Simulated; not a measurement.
# V_N-V_Al (+2) in a 54-atom cell of AlN (F-43m), part 2 of 2

One charge state (+2) of a complex in AlN (F-43m), run in a cell of 54 host atoms with 1 N and 1 Al taken out.

Plane-wave PAW DFT, r2SCAN; relaxation and single points of a defect supercell at fixed charge in a uniform background.

So far: Starting point; Relaxation, r2SCAN.

## (3) Levels and charges at this geometry

Level of this step: plane-wave PAW DFT, r2SCAN; single point of a charged defect supercell on the structure relaxed with r2SCAN.

Defect states can disperse in a cell of this size, so the energy is taken again at a 2×2×2 shifted mesh, on the relaxed structure. This run also reports how far each state near the gap is spread.

The sampling is now a 2×2×2 shifted mesh.

qp2.point/input.yaml

```yaml
crystal:
  checkpoint: "../qp2.relax.run"
  host: checkpoint
total_charge: 2
basis:
  ecutwfc: 500
  xc_grid: 2
hamiltonian:
  xc: r2scan
kpoints:
  mp_grid: { grid: [2, 2, 2], shift: [0.5, 0.5, 0.5] }
scf:
  occupations: { method: fermi_dirac, width: 0.01 }
  max_iter: 60
output:
  forces: true
  eigenvalues: true
  charged_corrections:
    epsilon: 4.64
    static_epsilon: 8.52
    defect_position: [0.375, 0.375, 0.541667]
  eigenstates: { localisation: true }
  populations: true
checkpoint:
  read: "../qp2.relax.run"
  write: "../qp2.point.run"
  compress: false
  write_wavefunctions: false
  write_every: 100000
```

On the command line:

```sh
$ dft run input.yaml --threads 4 --pin off --max-ram 7536MiB --backend cpu --events-out ev --progress --plain --runs-dir out
```

Numbers of over 12 decimals in the logs are rounded to 6 here.

Log:

```text
[...]
crystal.checkpoint: the structure is that of <dir>, a `relax` run, at its step 7: its result, under r2scan at a charge of 2 e; 52 atoms read, 0 with a starting moment; crystal.structure_sha256 for this input is
[...]
Crystal: 52 atoms, lattice volume = 563.217 Å³
Basis set: ecut = 500 eV, 14331 PW (Γ), exchange–correlation on 144×144×144 points (8 copies of the dense FFT grid, shifted against one another)
Bands: 155, of which v1, the nominal top of the filled ones, is band 103 counted from 1 (102 counted from 0)
Symmetry: 1 space group operations
[...]
k-points: 4 of 8 (time reversal used)
[...]
SCF iter  11: F=-24146.150308 eV  HF=-24146.150308 eV  |F-HF|=3.52e-8  |Δ(HF+E_count)|=   2.64e-8  Δρ=3.66e-6  dr2=8.01e-8  dr2_τ=8.89e-9  ethr=4.85e-11  ⟨swp⟩=16.2  Hψ=3997  notcnv=0
SCF 1 converged in 11 iterations: F = -24146.150308 eV  dr2 = 8.01e-8
[...]
SCF converged after 11 iterations
Free energy (F): -24146.150308 eV
[...]
Internal energy: -24146.150235 eV  (E = F + TS)
E sigma→0 (E₀):  -24146.150271 eV
Entropy (-TS):   -0.000073 eV (-0.001 meV/atom)
Fermi energy:    7.033079 eV
[...]
--- Forces (eV/Å), atoms counted from 1 ---
  atom   1  Al     0.03629681     0.04832056     0.05327466
  atom   2  N     -0.02568942    -0.02041226    -0.08872628
  [... 7 atoms left out ...]
  atom  10  N      0.02819146    -0.07739460    -0.06989862
  atom  11  Al    -0.01892520     0.15134779     0.16840830
  atom  12  N     -0.11729326    -0.11281383    -0.15434373
  [... 4 atoms left out ...]
  atom  17  Al     0.04639940    -0.05610522    -0.10911047
  [... 6 atoms left out ...]
  atom  24  N      0.22862623    -0.00262035     0.30367253
  [... 2 atoms left out ...]
  atom  27  Al     0.05635026     0.08170228     0.01689298
  atom  28  N     -0.29988132     0.14078197    -0.05735928
  [... 2 atoms left out ...]
  atom  31  Al    -0.00712153    -0.00388246     0.04405219
  [... 6 atoms left out ...]
  atom  38  N     -0.07592257     0.01712902    -0.06612236
  [... 4 atoms left out ...]
  atom  43  Al     0.04872565     0.01291159    -0.02266436
  [... 9 atoms left out ...]
  max |Σ_I F_I| component: 3.26e-2 eV/Å
--- Charged-cell corrections in eV (Makov–Payne, q = +2.000 e, ε = 4.640 of the electrons, 8.520 with the ions) ---
[...]
E_corr1          = +2.170758  (monopole, q²α_M/2εL)
  F Makov-Payne    = n/a  (the rows are of the electrons' constant alone; dft place-levels tells what screens the charge)
[...]
--- Band table (eV) ---
[...]
[... further k-points left out ...]
--- Löwdin populations: 52 sites ---
  site symbol       q [e]
     0     Al      1.8445
     1      N      6.0411
  [... 7 atoms left out ...]
     9      N      6.0426
    10     Al      1.8392
    11      N      5.8644
  [... 4 atoms left out ...]
    16     Al      1.8461
  [... 6 atoms left out ...]
    23      N      5.8464
  [... 2 atoms left out ...]
    26     Al      1.8034
    27      N      5.8933
  [... 2 atoms left out ...]
    30     Al      1.8066
  [... 6 atoms left out ...]
    37      N      6.0413
  [... 4 atoms left out ...]
    42     Al      1.8038
  [... 9 atoms left out ...]
  spilling = 0.008422 (of n_electrons = 206.000000)
```

Run time: 44 s. Hardware: 4 threads of Arm Neoverse V1, shared host; peak memory 2.4 GiB; 2.8 min of CPU time.

In the SCF lines HF is the Harris–Foulkes energy and dr2 the Hartree energy of the density residual, in eV; the loop may stop once dr2 is under the threshold and the program's other checks hold. Hψ counts applications of the Hamiltonian.

Under r2SCAN at a 2×2×2 shifted mesh the largest force component on this structure is 0.30 eV/Å, so it isn't at rest in these settings.

From eigenstates.tsv, first k-point; energies on the run's zero. The participation number counts the atoms that a state is spread over, of 52; bands count from 0.

```csv
spin,band,energy (eV),occupation,participation,largest share on,share
both,97,5.864,2.00,22.6,N28,0.11
both,98,5.876,2.00,21.1,N28,0.12
both,99,5.936,2.00,21.2,N28,0.10
both,100,6.096,2.00,24.8,N40,0.07
both,101,6.115,2.00,22.4,N18,0.08
both,102,6.926,2.00,4.2,N28,0.44
both,103,7.139,0.00,4.4,N24,0.34
both,104,8.651,0.00,8.5,Al31,0.20
both,105,11.048,0.00,33.8,Al27,0.06
both,106,11.256,0.00,31.1,Al31,0.07
both,107,11.347,0.00,30.2,Al27,0.10
```

Under r2SCAN at the first k-point of a 2×2×2 shifted mesh, the highest filled state is spread over 4 of 52 atoms, and the lowest empty one, 0.21 eV above it, is spread over 4 of 52 atoms.

Valence electrons by atom (Löwdin), nearest atoms first, with the excess over far atoms of the same element, which can also hold differences between inequivalent host sites (the log counts sites from 0):

```csv
atom,distance from the centre (Å),electrons,excess
N12,2.52,5.864,-0.171
N28,2.57,5.893,-0.143
N24,2.66,5.846,-0.189
Al31,2.68,1.807,-0.037
Al43,2.70,1.804,-0.039
Al27,2.70,1.803,-0.040
N10,3.22,6.043,0.007
Al17,3.22,1.846,0.003
```

From the caveats of place-levels on the r2SCAN run of this state at a 2×2×2 shifted mesh, each cut to its opening words:

- charge +2: it parts from the run at its places by a charge that spreads by about 1.6 Å along one vector (1.3 Å or more is wide), by its potential at epsilon 4.64, taken [...]
- charge +2: its alignment with the host at atomic sites is doubtful: the mean over the far sites moves by -0.0795 eV from their farther parts to their nearer, more than [...]
- charge +2: its displacements don't fall off away from the defect: farther atoms stand 0.022 Å off the host's places

## (4) Outcome

* charge: +2
* total moment: none, the run has no spin polarisation
* energy over the lowest state of this charge, uncorrected: 0.64 eV
* energy gained in the first finished relaxation of this state as set up: 3.65 eV, from the randomly displaced start
* largest displacement from the ideal sites: 0.35 Å
* atoms nearest to the centre: N 2.52, N 2.57, N 2.66, Al 2.68, Al 2.70, Al 2.70 Å
* correction by place-levels, image charge and alignment (r2SCAN): -0.03 eV
* highest filled state at the first k-point: spread over 4 of 52 atoms
* lowest empty state at the first k-point: 0.21 eV above it, spread over 4 of 52 atoms

**Reading.** At charge +2 the cell relaxes by 3.65 eV from its start (a figure that depends in part on that start) in its first finished relaxation; after the last one (r2SCAN) atoms stand up to 0.35 Å from the ideal sites; at the first k-point the highest filled state is spread over 4 of 52 atoms and the lowest empty one lies 0.21 eV above it. place-levels (r2SCAN) holds charge +2 at 2 μB (lowest) and 0 μB (0.56 eV over the lowest), and puts (+2/+1) at 0.71 eV above the valence top, with a gap of 3.93 eV. Another run of this charge, with another spin or start, lies 0.64 eV lower under r2SCAN at a 2×2×2 shifted mesh, so this is not the ground state. The energy fell by 3.647 eV from the randomly displaced start; against the sites as typed, Al27 ends farthest off, by 0.35 Å, once the mean shift is taken out. Limits: r2SCAN makes the gap too small and tends to spread out bound carriers; force components of up to 0.30 eV/Å remain in a run at the final settings.

[Logs are printed without paths, hosts, clocks, repeated set-up lines and the standing remarks that a program may print on its own settings, such as how far it seeks lower states.]

[Hosts, paths, dates, database ids (printed as entryN), source tags and the programs' standing remarks are cut or masked in the printed files.]

[A defect's name tells the site on which it was built; relaxed atoms can leave that site.]

[For some hosts the program warned that the k-mesh of the response run may be too coarse for force constants and the static dielectric constant; such warnings are not shown here.]
